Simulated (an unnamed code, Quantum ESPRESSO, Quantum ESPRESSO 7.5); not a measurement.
# Work function of Sr(110), 7 layers

Aim: the work function of each face of Sr(110), 7 layers, and how it moves with functional, pseudopotentials and boundary condition.

Main program and level: Quantum ESPRESSO 7.5; plane-wave DFT, PBE, GBRV ultrasoft pseudopotentials (cross-check by the unnamed code with PAW datasets).

Experimental background.

“Anisotropic work function of elemental crystals” (2019, arxiv:1902.07811) quotes from earlier work for Sr (polycrystalline sample, no single face): work function, loosely compared (polycrystalline sample, no single face) 2.59 eV.

### Step 1. Set-up

The cell holds 7 atoms: 7 Sr. Cell: a = 6.080 Å, b = 4.299 Å, c = 28.898 Å, α = 90.0°, β = 90.0°, γ = 90.0°. It derives from Sr. Vacuum lies along c.

### Step 2. Relaxing the ions

BFGS moves the free atoms until their forces fall under forc_conv_thr; those flagged 0 0 0 are held.

relax.in

```
&control
  prefix = 'relax'
  outdir = './out'
  pseudo_dir = './pseudo'
  nstep = 40
  forc_conv_thr = 0.001
  calculation = 'relax'
/
&system
  ibrav = 0
  nat = 7
  ntyp = 1
  ecutwfc = 40
  ecutrho = 200
  occupations = 'smearing'
  smearing = 'mv'
  degauss = 0.02
/
&electrons
  conv_thr = 1e-07
  mixing_beta = 0.4
  electron_maxstep = 120
  mixing_mode = 'local-TF'
/
&ions
/
ATOMIC_SPECIES
  Sr  87.6200  sr_pbe_v1.uspp.F.UPF
CELL_PARAMETERS angstrom
  6.08000000000000 0.00000000000000 0.00000000000000
  0.00000000000000 4.29920922961421 0.00000000000000
  0.00000000000000 0.00000000000000 28.89762768884263
ATOMIC_POSITIONS crystal
  Sr  0.000000000000 0.000000000000 0.276839333877
  Sr  0.500000000000 0.500000000000 0.351226222585
  Sr  0.000000000000 0.000000000000 0.425613111292 0 0 0
  Sr  0.500000000000 0.500000000000 0.500000000000 0 0 0
  Sr  0.000000000000 0.000000000000 0.574386888708 0 0 0
  Sr  0.500000000000 0.500000000000 0.648773777415
  Sr  0.000000000000 0.000000000000 0.723160666123
K_POINTS automatic
  4 6 1 0 0 0
```

The run is started by

```console
$ OMP_NUM_THREADS=1 mpirun -n 4 pw.x -nk 2 -in relax.in > relax.out
```

Log:

```text
Program PWSCF v.7.5 starts
[citation notice left out]

     Parallel version (MPI & OpenMP), running on       4 processor cores
     Number of MPI processes:                 4
     Threads/MPI process:                     1

     MPI processes distributed on     1 nodes
[...]
Current dimensions of program PWSCF are:
     Max number of different atomic species (ntypx) = 10
     Max number of k-points (npk) =  40000
     Max angular momentum in pseudopotentials (lmaxx) =  4
     Message from routine setup:
     using ibrav=0 with symmetry is DISCOURAGED, use correct ibrav instead

     K-points division:     npool     =       2
     R & G space division:  proc/nbgrp/npool/nimage =       2
     Subspace diagonalization in iterative solution of the eigenvalue problem:
     a serial algorithm will be used

     Parallelization info
     --------------------
     sticks:   dense  smooth     PW     G-vecs:    dense   smooth      PW
     Min         741     597    174               121789    87114   13544
     Max         742     598    175               121810    87115   13551
     Sum        1483    1195    349               243599   174229   27095

     Using Slab Decomposition

     bravais-lattice index     =            0
     lattice parameter (alat)  =      11.4895  a.u.
     unit-cell volume          =    5097.4263 (a.u.)^3
     number of atoms/cell      =            7
     number of atomic types    =            1
     number of electrons       =        70.00
     number of Kohn-Sham states=           42
     kinetic-energy cutoff     =      40.0000  Ry
     charge density cutoff     =     200.0000  Ry
     scf convergence threshold =      1.0E-07
     mixing beta               =       0.4000
     number of iterations used =            8  local-TF  mixing
     energy convergence thresh.=      1.0E-04
     force convergence thresh. =      1.0E-03
     Exchange-correlation= SLA  PW   PBE  PBE
                           (   1   4   3   4   0   0   0)
     nstep                     =           40

     celldm(1)=  11.489535  celldm(2)=   0.000000  celldm(3)=   0.000000
     celldm(4)=   0.000000  celldm(5)=   0.000000  celldm(6)=   0.000000

     crystal axes: (cart. coord. in units of alat)
               a(1) = (   1.000000   0.000000   0.000000 )
               a(2) = (   0.000000   0.707107   0.000000 )
               a(3) = (   0.000000   0.000000   4.752899 )

     reciprocal axes: (cart. coord. in units 2 pi/alat)
               b(1) = (  1.000000  0.000000  0.000000 )
               b(2) = (  0.000000  1.414214  0.000000 )
               b(3) = (  0.000000  0.000000  0.210398 )

     PseudoPot. # 1 for Sr read from file:
     ./pseudo/sr_pbe_v1.uspp.F.UPF
     Pseudo is Ultrasoft + core correction, Zval = 10.0
     Generated by new atomic code, or converted to UPF format
     Using radial grid of  883 points,  6 beta functions with:
                l(1) =   0
                l(2) =   0
                l(3) =   1
                l(4) =   1
                l(5) =   2
                l(6) =   2
     Q(r) pseudized with  6 coefficients,  rinner =    1.400   1.400   1.400
                                                       1.400   1.400

     atomic species   valence    mass     pseudopotential
     Sr               10.00    87.62000     Sr( 1.00)

      8 Sym. Ops., with inversion, found

   Cartesian axes

     site n.     atom                  positions (alat units)
         1        Sr     tau(   1) = (   0.0000000   0.0000000   1.3157895  )
         2        Sr     tau(   2) = (   0.5000000   0.3535534   1.6693429  )
         3        Sr     tau(   3) = (   0.0000000   0.0000000   2.0228963  )
         4        Sr     tau(   4) = (   0.5000000   0.3535534   2.3764496  )
         5        Sr     tau(   5) = (   0.0000000   0.0000000   2.7300030  )
         6        Sr     tau(   6) = (   0.5000000   0.3535534   3.0835564  )
         7        Sr     tau(   7) = (   0.0000000   0.0000000   3.4371098  )

     number of k points=    12  Marzari-Vanderbilt smearing, width (Ry)=  0.0200
                       cart. coord. in units 2pi/alat
        k(    1) = (   0.0000000   0.0000000   0.0000000), wk =   0.0833333
        k(    2) = (   0.0000000   0.2357023   0.0000000), wk =   0.1666667
        k(    3) = (   0.0000000   0.4714045   0.0000000), wk =   0.1666667
        k(    4) = (   0.0000000  -0.7071068   0.0000000), wk =   0.0833333
        k(    5) = (   0.2500000   0.0000000   0.0000000), wk =   0.1666667
        k(    6) = (   0.2500000   0.2357023   0.0000000), wk =   0.3333333
        k(    7) = (   0.2500000   0.4714045   0.0000000), wk =   0.3333333
        k(    8) = (   0.2500000  -0.7071068   0.0000000), wk =   0.1666667
        k(    9) = (  -0.5000000   0.0000000   0.0000000), wk =   0.0833333
        k(   10) = (  -0.5000000   0.2357023   0.0000000), wk =   0.1666667
        k(   11) = (  -0.5000000   0.4714045   0.0000000), wk =   0.1666667
        k(   12) = (  -0.5000000  -0.7071068   0.0000000), wk =   0.0833333

     Dense  grid:   243599 G-vectors     FFT dimensions: (  54,  40, 250)

     Smooth grid:   174229 G-vectors     FFT dimensions: (  48,  36, 225)

     Estimated max dynamical RAM per process >     331.31 MB

     Estimated total dynamical RAM >       1.24 GB

     Initial potential from superposition of free atoms

     starting charge      69.7644, renormalised to      70.0000

     negative rho (up, down):  4.365E-01 0.000E+00
     Starting wfcs are   91 randomized atomic wfcs

     total cpu time spent up to now is        3.8 secs

     per-process dynamical memory:   128.7 Mb

     Self-consistent Calculation

     iteration #  1     ecut=    40.00 Ry     beta= 0.40
     Davidson diagonalization with overlap
     ethr =  1.00E-02,  avg # of iterations =  2.0

     negative rho (up, down):  4.376E-01 0.000E+00

     total cpu time spent up to now is        9.2 secs

     total energy              =    -490.98229352 Ry
     estimated scf accuracy    <       1.08725821 Ry

     iteration #  2     ecut=    40.00 Ry     beta= 0.40
[...]
negative rho (up, down):  4.425E-01 0.000E+00

[...]
total energy              =    -490.87699512 Ry
     estimated scf accuracy    <       0.63152286 Ry

     iteration #  3     ecut=    40.00 Ry     beta= 0.40
[...]
negative rho (up, down):  4.476E-01 0.000E+00

[...]
total energy              =    -490.91940226 Ry
     estimated scf accuracy    <       0.04551342 Ry

[...]
number of bfgs steps    =   1

     energy             old  =    -490.9224046497 Ry
     energy             new  =    -490.9224224816 Ry

     CASE: energy            _new < energy            _old

     WARNING: bfgs curvature condition failed, Theta= 0.773
     new trust radius        =       0.0030405677 bohr
     new conv_thr            =       0.0000000010 Ry

ATOMIC_POSITIONS (crystal)
Sr               0.0000000000        0.0000000000        0.2769456307
Sr               0.5000000000        0.5000000000        0.3512632651
Sr               0.0000000000        0.0000000000        0.4256131113    0   0   0
Sr               0.5000000000        0.5000000000        0.5000000000    0   0   0
Sr               0.0000000000        0.0000000000        0.5743868887    0   0   0
Sr               0.5000000000        0.5000000000        0.6487367349
Sr               0.0000000000        0.0000000000        0.7230543693

[...]
NEW-OLD atomic charge density approx. for the potential

     negative rho (up, down):  4.543E-01 0.000E+00

     total cpu time spent up to now is      119.5 secs

     per-process dynamical memory:   166.6 Mb

     Self-consistent Calculation

     iteration #  1     ecut=    40.00 Ry     beta= 0.40
     Davidson diagonalization with overlap
     ethr =  1.00E-06,  avg # of iterations =  3.0

     Threshold (ethr) on eigenvalues was too large:
     Diagonalizing with lowered threshold

     Davidson diagonalization with overlap
     ethr =  2.04E-09,  avg # of iterations =  4.1

     negative rho (up, down):  4.543E-01 0.000E+00

     total cpu time spent up to now is      131.6 secs

     total energy              =    -490.92244151 Ry
     estimated scf accuracy    <       0.00000096 Ry

[...]
iteration #  5     ecut=    40.00 Ry     beta= 0.40
[...]
negative rho (up, down):  4.543E-01 0.000E+00

[...]
End of self-consistent calculation

[...]
the Fermi energy is     1.4662 ev

!    total energy              =    -490.92244181 Ry
     estimated scf accuracy    <          6.5E-10 Ry
     smearing contrib. (-TS)   =      -0.00633469 Ry
     internal energy E=F+TS    =    -490.91610711 Ry

     The total energy is F=E-TS. E is the sum of the following terms:
     one-electron contribution =   -1583.07460013 Ry
     hartree contribution      =     788.42505821 Ry
     xc contribution           =    -126.68671923 Ry
     ewald contribution        =     430.42015404 Ry

     convergence has been achieved in   5 iterations

     negative rho (up, down):  4.543E-01 0.000E+00

     Forces acting on atoms (cartesian axes, Ry/au):

     atom    1 type  1   force =     0.00000000    0.00000000    0.00275248
     atom    2 type  1   force =     0.00000000    0.00000000    0.00109241
     atom    3 type  1   force =     0.00000000    0.00000000   -0.00211000
     atom    4 type  1   force =     0.00000000    0.00000000    0.00000000
     atom    5 type  1   force =     0.00000000    0.00000000    0.00211000
     atom    6 type  1   force =     0.00000000    0.00000000   -0.00109241
     atom    7 type  1   force =     0.00000000    0.00000000   -0.00275248

     Total force =     0.004188     Total SCF correction =     0.000047
     Energy error            =      1.9E-05 Ry
     Gradient error          =      2.8E-03 Ry/Bohr

     number of scf cycles    =   3
     number of bfgs steps    =   2

     energy             old  =    -490.9224224816 Ry
     energy             new  =    -490.9224418062 Ry

     CASE: energy            _new < energy            _old

     new trust radius        =       0.0045608516 bohr
     new conv_thr            =       0.0000000010 Ry

ATOMIC_POSITIONS (crystal)
Sr               0.0000000000        0.0000000000        0.2770291496
Sr               0.5000000000        0.5000000000        0.3512905979
Sr               0.0000000000        0.0000000000        0.4256131113    0   0   0
Sr               0.5000000000        0.5000000000        0.5000000000    0   0   0
Sr               0.0000000000        0.0000000000        0.5743868887    0   0   0
Sr               0.5000000000        0.5000000000        0.6487094021
Sr               0.0000000000        0.0000000000        0.7229708504

[...]
NEW-OLD atomic charge density approx. for the potential

     negative rho (up, down):  4.543E-01 0.000E+00

     total cpu time spent up to now is      154.1 secs

     per-process dynamical memory:   166.6 Mb

[...]
!    total energy              =    -490.92246996 Ry
[...]
Total force =     0.004120     Total SCF correction =     0.000058
[...]
number of bfgs steps    =   3
[...]
energy             new  =    -490.9224699636 Ry
[...]
new trust radius        =       0.0068412774 bohr
[...]
!    total energy              =    -490.92251133 Ry
[...]
Total force =     0.004020     Total SCF correction =     0.000104
[...]
number of bfgs steps    =   4
[...]
energy             new  =    -490.9225113329 Ry
[...]
new trust radius        =       0.0102619161 bohr
[...]
!    total energy              =    -490.92257126 Ry
[...]
Total force =     0.003859     Total SCF correction =     0.000072
[...]
number of bfgs steps    =   5
[...]
energy             new  =    -490.9225712578 Ry
[...]
new trust radius        =       0.0153928742 bohr
[...]
!    total energy              =    -490.92265653 Ry
[...]
Total force =     0.003591     Total SCF correction =     0.000067
[...]
number of bfgs steps    =   6
[...]
energy             new  =    -490.9226565262 Ry
[...]
new trust radius        =       0.0230893113 bohr
[...]
!    total energy              =    -490.92277349 Ry
[...]
Total force =     0.003237     Total SCF correction =     0.000031
[...]
number of bfgs steps    =   7
[...]
energy             new  =    -490.9227734851 Ry
[...]
new trust radius        =       0.0346339669 bohr
[...]
!    total energy              =    -490.92292343 Ry
[...]
Total force =     0.002725     Total SCF correction =     0.000032
[...]
number of bfgs steps    =   8
[...]
energy             new  =    -490.9229234331 Ry
[...]
new trust radius        =       0.0519509503 bohr
[...]
!    total energy              =    -490.92308873 Ry
[...]
Total force =     0.002076     Total SCF correction =     0.000015
[...]
number of bfgs steps    =   9
[...]
energy             new  =    -490.9230887293 Ry
[...]
new trust radius        =       0.0779264255 bohr
[...]
Self-consistent Calculation

     iteration #  1     ecut=    40.00 Ry     beta= 0.40
     Davidson diagonalization with overlap
     ethr =  1.00E-06,  avg # of iterations =  6.8

     negative rho (up, down):  4.544E-01 0.000E+00

     total cpu time spent up to now is      535.6 secs

     total energy              =    -490.92321065 Ry
     estimated scf accuracy    <       0.00065732 Ry

[...]
iteration #  5     ecut=    40.00 Ry     beta= 0.40
[...]
negative rho (up, down):  4.546E-01 0.000E+00

[...]
total energy              =    -490.92319505 Ry
     estimat
[key lines of the parts left out:]
the Fermi energy is     1.4600 ev
convergence has been achieved in  11 iterations
```

The job ended after 12 min (4 MPI ranks of Arm Neoverse V2, shared host; peak memory 1.4 GiB; 49 min of CPU time).

Relaxation path:

```tsv
step	energy less that of the first step (eV)	largest force (eV/Å)
1	0.0000	0.0711
2	-0.0002	0.0728
3	-0.0005	0.0708
4	-0.0009	0.0693
5	-0.0015	0.0671
6	-0.0023	0.0637
7	-0.0034	0.0581
8	-0.0050	0.0503
9	-0.0071	0.0383
10	-0.0093	0.0324
11	-0.0108	0.0331
12	-0.0108	0.0319
13	-0.0110	0.0289
14	-0.0112	0.0228
```

The atoms that moved most (Å):

```tsv
atom	dx	dy	dz	length
Sr7	0.000	0.000	-0.134	0.134
Sr1	0.000	0.000	0.134	0.134
Sr6	0.000	0.000	-0.058	0.058
Sr2	0.000	0.000	0.058	0.058
```

The relaxation lowers the energy by 2 meV an atom. On the free atoms the largest force ends at 0.023 eV/Å.

This step gave:

| Quantity | Value |
| --- | --- |
| free energy | -6679.3508 eV |
| Fermi energy | 1.456 eV |

[end of part 1 of 6]

[Logs are printed without paths, hosts, clocks, repeated set-up lines and the standing remarks that a program may print on its own settings, such as how far it seeks lower states.]

[Hosts, paths, dates, database ids (printed as entryN), source tags and the programs' standing remarks are cut or masked in the printed files.]

[Maps of the electrostatic potential energy from the unnamed code leave out the sawtooth potential of an applied field or a dipole correction, so their vacuum need not be flat; planar profiles and work functions include it.]
